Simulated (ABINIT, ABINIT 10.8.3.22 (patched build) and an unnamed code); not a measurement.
# H4C (I-43m): one GW calculation in two programs

Wanted: a cross-check of GW on H4C (I-43m) between programs and kinds of potentials.

Program: ABINIT 10.8.3.22 (patched build) and the unnamed code. Level of theory: LDA and many-body steps on it, plane waves. Results are calculated unless marked as measured.

**1. The structure**

The structure is cubic, space group I-43m (No. 217). The conventional cell has a = 4.958 Å, b = 4.958 Å, c = 4.958 Å, α = 90.00°, β = 90.00°, γ = 90.00°. Nearest to H lie 1 C at 1.09 Å. Nearest to C lie 4 H at 1.09 Å. Farther neighbours are not listed.

The cell and positions are those that the Materials Project relaxed with its own functionals (PBE, PBE+U or r2SCAN), kept fixed.

**2. Empty states on the mesh, 4×4×4 mesh, 113 bands**

This step: ABINIT 10.8.3.22 (patched build); DFT, LDA, plane waves, norm-conserving pseudopotentials.

The sums over transitions need many empty states on a uniform mesh; this step solves for them.

The input, run.abi:

```
acell 3*1.0 Angstrom
rprim 
  -2.478924680900 2.478924680900 2.478924680900
  2.478924680900 -2.478924680900 2.478924680900
  2.478924680900 2.478924680900 -2.478924680900
ntypat 2
znucl 1 6
natom 5
typat 1 1 1 1 2
xred 
  0.000000000000 0.000000000000 0.746312870000
  0.746312870000 0.000000000000 0.000000000000
  0.000000000000 0.746312870000 0.000000000000
  0.253687130000 0.253687130000 0.253687130000
  0.000000000000 0.000000000000 0.000000000000
pp_dirpath "pseudos"
pseudos "H.upf, C.upf"
ecut 37
ngkpt 4 4 4
nshiftk 1
shiftk 0 0 0
kptopt 1
chksymbreak 0
iscf -2
irdden 1
istwfk *1
nband 113
nbdbuf 10
tolwfr 1e-09
nstep 60
prtvol 0
indata_prefix "in"
outdata_prefix "out"
tmpdata_prefix "tmp"
```

Command:

```sh
$ abinit run.abi > log
```

Numbers of over 12 decimals in the logs are rounded to 6 here.

Output:

```text
.Version 10.8.3.22 of ABINIT. v10.8.2 released Aug 2026.

 Symmetries : space group I-4 3 m (#217); Bravais cI (body-center cubic)
[... echo of the input left out ...]
== DATASET  1 ==================================================================
-   mpi_nproc: 1, omp_nthreads: -1 (-1 if OMP is not activated)

--- !DatasetInfo
iteration_state: {dtset: 1, }
dimensions: {natom: 5, nkpt: 8, mband: 113, nsppol: 1, nspinor: 1, nspden: 1, mpw: 4434, }
cutoff_energies: {ecut:  37.0, pawecutdg:  -1.0, }
[...]
2.80547    2.80547    2.80787    2.82690    2.82690    2.82690    2.86453    2.86453
   2.90022    2.90022    2.90022    2.91193    2.91193    2.91193    2.94369    2.99134
   2.99196
 prteigrs : prtvol=0 or 1, do not print more k-points.

== END DATASET(S) ==============================================================
================================================================================

 -outvars: echo values of variables after computation  --------
            nband         113
             nkpt           8
          spgroup         217
 [... the other variables as echoed above ...]

 Calculation completed.
```

It took 89 s on 1 MPI rank of Arm Neoverse V2, shared host; peak memory 0.13 GiB.

Numbers from this step:

```
gap                                                           : 7.292 eV
k of the valence top                                          : 0, 0, 0
k of the conduction bottom                                    : 0, 0, 0
least direct gap                                              : 7.292 eV
k points computed                                             : 8
lowest point of the top converged band, above the valence top : 79.5168 eV
```

On this mesh the gap is 7.292 eV.

The density comes from a self-consistent run that is not shown.

**3. Screening, 4×4×4 mesh, 44 bands, screening to 114.3 eV**

The RPA dielectric matrix is built and inverted for each q.

This step: RPA screening on LDA, plane waves, norm-conserving pseudopotentials.

Changes to run.abi since step 2:

```diff
@@ -23,10 +23,11 @@
 chksymbreak 0
-iscf -2
-irdden 1
 istwfk *1
-nband 113
-nbdbuf 10
-tolwfr 1e-09
-nstep 60
-prtvol 0
+occopt 1
+irdwfk 1
+optdriver 3
+nband 44
+ecuteps 4.2
+inclvkb 2
+awtr 1
+symchi 1
 indata_prefix "in"
```

Command:

```sh
$ abinit run.abi > log
```

Output:

```text
.Version 10.8.3.22 of ABINIT. v10.8.2 released Aug 2026.

 Symmetries : space group I-4 3 m (#217); Bravais cI (body-center cubic)
[... echo of the input left out ...]
== DATASET  1 ==================================================================
-   mpi_nproc: 1, omp_nthreads: -1 (-1 if OMP is not activated)

--- !DatasetInfo
iteration_state: {dtset: 1, }
dimensions: {natom: 5, nkpt: 8, mband: 44, nsppol: 1, nspinor: 1, nspden: 1, mpw: 4434, }
cutoff_energies: {ecut:  37.0, pawecutdg:  -1.0, }
electrons: {nelect:   8.00000000E+00, charge:   0.00000000E+00, occopt:   1.00000000E+00, tsmear:   1.00000000E-02, }

 SCREENING: Calculation of the susceptibility and dielectric matrices

 Based on a program developped by R.W. Godby, V. Olevano, G. Onida, and L. Reining.
 Incorporated in ABINIT by V. Olevano, G.-M. Rignanese, and M. Torrent.
.Using double precision arithmetic ; gwpc =  8

[... cell and pseudopotentials left out ...]
--------------------------------------------------------------------------------

 ==== K-mesh for the wavefunctions ====
 Number of points in the irreducible wedge :     8
[... list of points left out ...]
 Together with 24 symmetry operations and time-reversal symmetry
 yields    64 points in the full Brillouin Zone.

 ==== Q-mesh for the screening function ====
 Number of points in the irreducible wedge :     8
[... list of points left out ...]
 Together with 24 symmetry operations and time-reversal symmetry
 yields    64 points in the full Brillouin Zone.

 setmesh: FFT mesh size selected  =    25x   25x   25
          total number of points  =        15625

 vcoul_init : cutoff-mode = AUXILIARY_FUNCTION
 q-points for optical limit:   1
     1)      0.000010    0.000020    0.000030

- screening: taking advantage of time-reversal symmetry
- Maximum band index for partially occupied states nbvw = 4
- Remaining bands to be divided among processors   nbcw = 40
- Number of bands treated by each node ~40

 Number of electrons calculated from density =    8.0000; Expected =    8.0000
 average of density, n =  0.019456
 r_s =    2.3065
 omega_plasma =   13.4548 [eV]

 calculating chi0 at frequencies [eV] :
  1    0.000000E+00    0.000000E+00
  2    0.000000E+00    1.345480E+01

--------------------------------------------------------------------------------
  q-point number  1        q = ( 0.000000, 0.000000, 0.000000) [r.l.u.]
--------------------------------------------------------------------------------
[... chi0 elements left out ...]
 For q-point:  0.000010 0.000020 0.000030
  dielectric constant =   1.6079
  dielectric constant without local fields =   1.8143

  Average fulfillment of the sum rule on Im[epsilon] for q-point    1 :     63.48  [%]
[... wings left out ...]
  q-point number  2        q = ( 0.250000, 0.000000, 0.000000) [r.l.u.]
--------------------------------------------------------------------------------
[... chi0 elements left out ...]
  Average fulfillment of the sum rule on Im[epsilon] for q-point    2 :     80.73  [%]

 [... 6 further q-points ...]
```

Run time: 10 s. Hardware: 1 MPI rank; peak memory 0.18 GiB.

This step gave:

```yaml
eps_infinity_with_local_fields_on_this_mesh_along_the_program_s_q_direction: 1.608
the_same_without_local_fields: 1.814
plasma_frequency: 13.45 eV
plane_waves_in_the_screening_matrix: 177
```

Local fields lower ε∞ by 11 %.

**4. ABINIT, norm-conserving, Godby-Needs plasmon pole**

The self-energy is evaluated for the states that the input lists, and the levels follow from it, in one-shot runs by the linearised quasiparticle equation.

This step: G0W0 on LDA, plane waves, norm-conserving pseudopotentials.

Changes to run.abi since step 3:

```diff
@@ -26,8 +26,15 @@
 irdwfk 1
-optdriver 3
+optdriver 4
 nband 44
+gwcalctyp 0
+ecutsigx 37
+symsigma 1
+nkptgw 1
+kptgw 
+  0.0000000000 0.0000000000 0.0000000000
+bdgw 
+  2 8
 ecuteps 4.2
-inclvkb 2
-awtr 1
-symchi 1
+irdscr 1
+ppmodel 1
 indata_prefix "in"
```

Command:

```sh
$ abinit run.abi > log
```

Output:

```text
.Version 10.8.3.22 of ABINIT. v10.8.2 released Aug 2026.

 Symmetries : space group I-4 3 m (#217); Bravais cI (body-center cubic)
[... echo of the input left out ...]
== DATASET  1 ==================================================================
-   mpi_nproc: 1, omp_nthreads: -1 (-1 if OMP is not activated)

--- !DatasetInfo
iteration_state: {dtset: 1, }
dimensions: {natom: 5, nkpt: 8, mband: 44, nsppol: 1, nspinor: 1, nspden: 1, mpw: 4434, }
cutoff_energies: {ecut:  37.0, pawecutdg:  -1.0, }
electrons: {nelect:   8.00000000E+00, charge:   0.00000000E+00, occopt:   1.00000000E+00, tsmear:   1.00000000E-02, }

 SIGMA: Calculation of the GW corrections

 Based on a program developped by R.W. Godby, V. Olevano, G. Onida, and L. Reining.
 Incorporated in ABINIT by V. Olevano, G.-M. Rignanese, and M. Torrent.
.Using double precision arithmetic ; gwpc =  8

[... cell and pseudopotentials left out ...]
--------------------------------------------------------------------------------

 ==== K-mesh for the wavefunctions ====
 Number of points in the irreducible wedge :     8
[... list of points left out ...]
 Together with 24 symmetry operations and time-reversal symmetry
 yields    64 points in the full Brillouin Zone.

 ==== Q-mesh for screening function ====
 Number of points in the irreducible wedge :     8
[... list of points left out ...]
 Together with 24 symmetry operations and time-reversal symmetry
 yields    64 points in the full Brillouin Zone.

 vcoul_init : cutoff-mode = AUXILIARY_FUNCTION
 q-points for optical limit:   1
     1)      0.000010    0.000020    0.000030
 setmesh: FFT mesh size selected  =    40x   40x   40
          total number of points  =        64000

 Number of electrons calculated from density =    8.0000; Expected =    8.0000
 average of density, n =  0.019456
 r_s =    2.3065
 omega_plasma =   13.4548 [eV]

 === KS Band Gaps ===
  >>>> For spin  1
   Minimum direct gap =   7.2921 [eV], located at k-point      :   0.0000  0.0000  0.0000
   Fundamental gap    =   7.2921 [eV], Top of valence bands at :   0.0000  0.0000  0.0000
                                       Bottom of conduction at :   0.0000  0.0000  0.0000
 SIGMA fundamental parameters:
 PLASMON POLE MODEL  1
 number of plane-waves for SigmaX                 4417
 number of plane-waves for SigmaC and W            177
 number of plane-waves for wavefunctions          4417
 number of bands                                    44
 number of independent spin polarizations            1
 number of spinorial components                      1
 number of k-points in IBZ                           8
 number of q-points in IBZ                           8
 number of symmetry operations                      24
 number of k-points in BZ                           64
 number of q-points in BZ                           64
 number of frequencies for dSigma/dE                 9
 frequency step for dSigma/dE [eV]                0.25
 number of omega for Sigma on real axis              0
 max omega for Sigma on real axis  [eV]           0.00
 zcut for avoiding poles [eV]                     0.10

 EPSILON^-1 parameters (SCR file):
 dimension of the eps^-1 matrix on file            177
 dimension of the eps^-1 matrix used               177
 number of plane-waves for wavefunctions          4417
 number of bands                                    44
 number of q-points in IBZ                           8
 number of frequencies                               2
 number of real frequencies                          1
 number of imag frequencies                          1

 matrix elements of self-energy operator (all in [eV])

 Perturbative Calculation

--- !SelfEnergy_ee
iteration_state: {dtset: 1, }
kpoint     : [   0.000,    0.000,    0.000, ]
spin       : 1
KS_gap     :    7.292
QP_gap     :   11.667
Delta_QP_KS:    4.375
data: !SigmaeeData |
     Band     E0 <VxcDFT>   SigX SigC(E0)      Z dSigC/dE  Sig(E)    E-E0       E
        2  -6.945 -14.081 -19.228   2.043   0.842  -0.187 -16.696  -2.614  -9.559
        3  -6.945 -14.081 -19.228   2.043   0.842  -0.187 -16.696  -2.614  -9.559
        4  -6.945 -14.081 -19.228   2.043   0.842  -0.187 -16.696  -2.614  -9.559
        5   0.347  -6.506  -2.657  -1.889   0.898  -0.114  -4.746   1.761   2.108
        6   5.306  -8.475  -3.483  -2.110   0.888  -0.126  -5.916   2.559   7.865
        7   5.306  -8.475  -3.483  -2.110   0.888  -0.126  -5.916   2.559   7.865
        8   5.306  -8.475  -3.483  -2.110   0.888  -0.126  -5.916   2.559   7.865

== END DATASET(S) ==============================================================
================================================================================

 -outvars: echo values of variables after computation  --------
           etotal      0.0000000000E+00
            nband          44
             nkpt           8
          spgroup         217
 [... the other variables as echoed above ...]

 Calculation completed.
```

It took 5 s on 1 MPI rank; peak memory 0.19 GiB.

This step gave:

* G0W0 gap on the points computed: 11.67 eV
* starting gap on the mesh: 7.292 eV
* k of the valence top: 0, 0, 0
* k of the conduction bottom: 0, 0, 0
* Z at the valence top: 0.842
* Z at the conduction bottom: 0.898
* least direct G0W0 gap on the computed points: 11.67 eV

The gap on the mesh goes from 7.29 eV to 11.67 eV, a correction of +4.37 eV.

**5. Screening, 4×4×4 mesh, 44 bands, screening to 114.3 eV**

This step: RPA screening on LDA, plane waves, norm-conserving pseudopotentials.

Changes to run.abi since step 4:

```diff
@@ -26,15 +26,14 @@
 irdwfk 1
-optdriver 4
+optdriver 3
 nband 44
-gwcalctyp 0
-ecutsigx 37
-symsigma 1
-nkptgw 1
-kptgw 
-  0.0000000000 0.0000000000 0.0000000000
-bdgw 
-  2 8
 ecuteps 4.2
-irdscr 1
-ppmodel 1
+inclvkb 2
+awtr 1
+symchi 1
+gwcalctyp 2
+nfreqre 16
+freqremax 40 eV
+nfreqim 8
+spmeth 1
+nomegasf 120
 indata_prefix "in"
```

Command:

```sh
$ abinit run.abi > log
```

Output:

```text
.Version 10.8.3.22 of ABINIT. v10.8.2 released Aug 2026.

 Symmetries : space group I-4 3 m (#217); Bravais cI (body-center cubic)
[... echo of the input left out ...]
== DATASET  1 ==================================================================
-   mpi_nproc: 1, omp_nthreads: -1 (-1 if OMP is not activated)

--- !DatasetInfo
iteration_state: {dtset: 1, }
dimensions: {natom: 5, nkpt: 8, mband: 44, nsppol: 1, nspinor: 1, nspden: 1, mpw: 4434, }
cutoff_energies: {ecut:  37.0, pawecutdg:  -1.0, }
electrons: {nelect:   8.00000000E+00, charge:   0.00000000E+00, occopt:   1.00000000E+00, tsmear:   1.00000000E-02, }

 SCREENING: Calculation of the susceptibility and dielectric matrices

 Based on a program developped by R.W. Godby, V. Olevano, G. Onida, and L. Reining.
 Incorporated in ABINIT by V. Olevano, G.-M. Rignanese, and M. Torrent.
.Using double precision arithmetic ; gwpc =  8

[... cell and pseudopotentials left out ...]
--------------------------------------------------------------------------------

 ==== K-mesh for the wavefunctions ====
 Number of points in the irreducible wedge :     8
[... list of points left out ...]
 Together with 24 symmetry operations and time-reversal symmetry
 yields    64 points in the full Brillouin Zone.

 ==== Q-mesh for the screening function ====
 Number of points in the irreducible wedge :     8
[... list of points left out ...]
 Together with 24 symmetry operations and time-reversal symmetry
 yields    64 points in the full Brillouin Zone.

 setmesh: FFT mesh size selected  =    25x   25x   25
          total number of points  =        15625

 vcoul_init : cutoff-mode = AUXILIARY_FUNCTION
 q-points for optical limit:   1
     1)      0.000010    0.000020    0.000030

- screening: taking advantage of time-reversal symmetry
- Maximum band index for partially occupied states nbvw = 4
- Remaining bands to be divided among processors   nbcw = 40
- Number of bands treated by each node ~40

 Number of electrons calculated from density =    8.0000; Expected =    8.0000
 average of density, n =  0.019456
 r_s =    2.3065
 omega_plasma =   13.4548 [eV]

 calculating chi0 at frequencies [eV] :
  1    0.000000E+00    0.000000E+00
  2    2.666667E+00    0.000000E+00
  3    5.333333E+00    0.000000E+00
[...]
23    0.000000E+00    3.426704E+01
 24    0.000000E+00    4.824836E+01

--------------------------------------------------------------------------------
  q-point number  1        q = ( 0.000000, 0.000000, 0.000000) [r.l.u.]
--------------------------------------------------------------------------------
[... chi0 elements left out ...]
  [... further frequencies ...]

 No. of calculated frequencies >  15, stop printing
 For q-point:  0.000010 0.000020 0.000030
  dielectric constant =   1.6081
  dielectric constant without local fields =   1.8146

  Average fulfillment of the sum rule on Im[epsilon] for q-point    1 :     63.48  [%]
[... wings left out ...]
  q-point number  2        q = ( 0.250000, 0.000000, 0.000000) [r.l.u.]
--------------------------------------------------------------------------------
[... chi0 elements left out ...]
  [... further frequencies ...]

 No. of calculated frequencies >  15, stop printing
  Average fulfillment of the sum rule on Im[epsilon] for q-point    2 :     80.73  [%]

 [... 6 further q-points ...]
```

Elapsed: 17 s, on 1 MPI rank; peak memory 0.25 GiB.

This step gave:

```yaml
eps_infinity_with_local_fields_on_this_mesh_along_the_program_s_q_direction: 1.608
the_same_without_local_fields: 1.815
plasma_frequency: 13.45 eV
plane_waves_in_the_screening_matrix: 177
```

(Part 1 of 2 ends here.)

[Paths, hosts, dates, memory and timing lines, banners, echoed tables and standing remarks are left out of the program output.]

[Logs are printed without paths, hosts, clocks, repeated set-up lines and the standing remarks that a program may print on its own settings, such as how far it seeks lower states.]

[Runs of the session that timed out or met a known fault of the program may be left out.]

[Hosts, paths, dates, database ids (printed as entryN), source tags and the programs' standing remarks are cut or masked in the printed files.]

[G0W0 gaps are taken among the corrected bands and points alone; a level outside them can change the order at an edge.]

[Where the unnamed code stands beside ABINIT at settings called matched, ABINIT's density can come from a denser mesh and the files from another edition; pairs whose starting gaps differed by over 0.03 eV were left out, so agreement reads better than it is.]
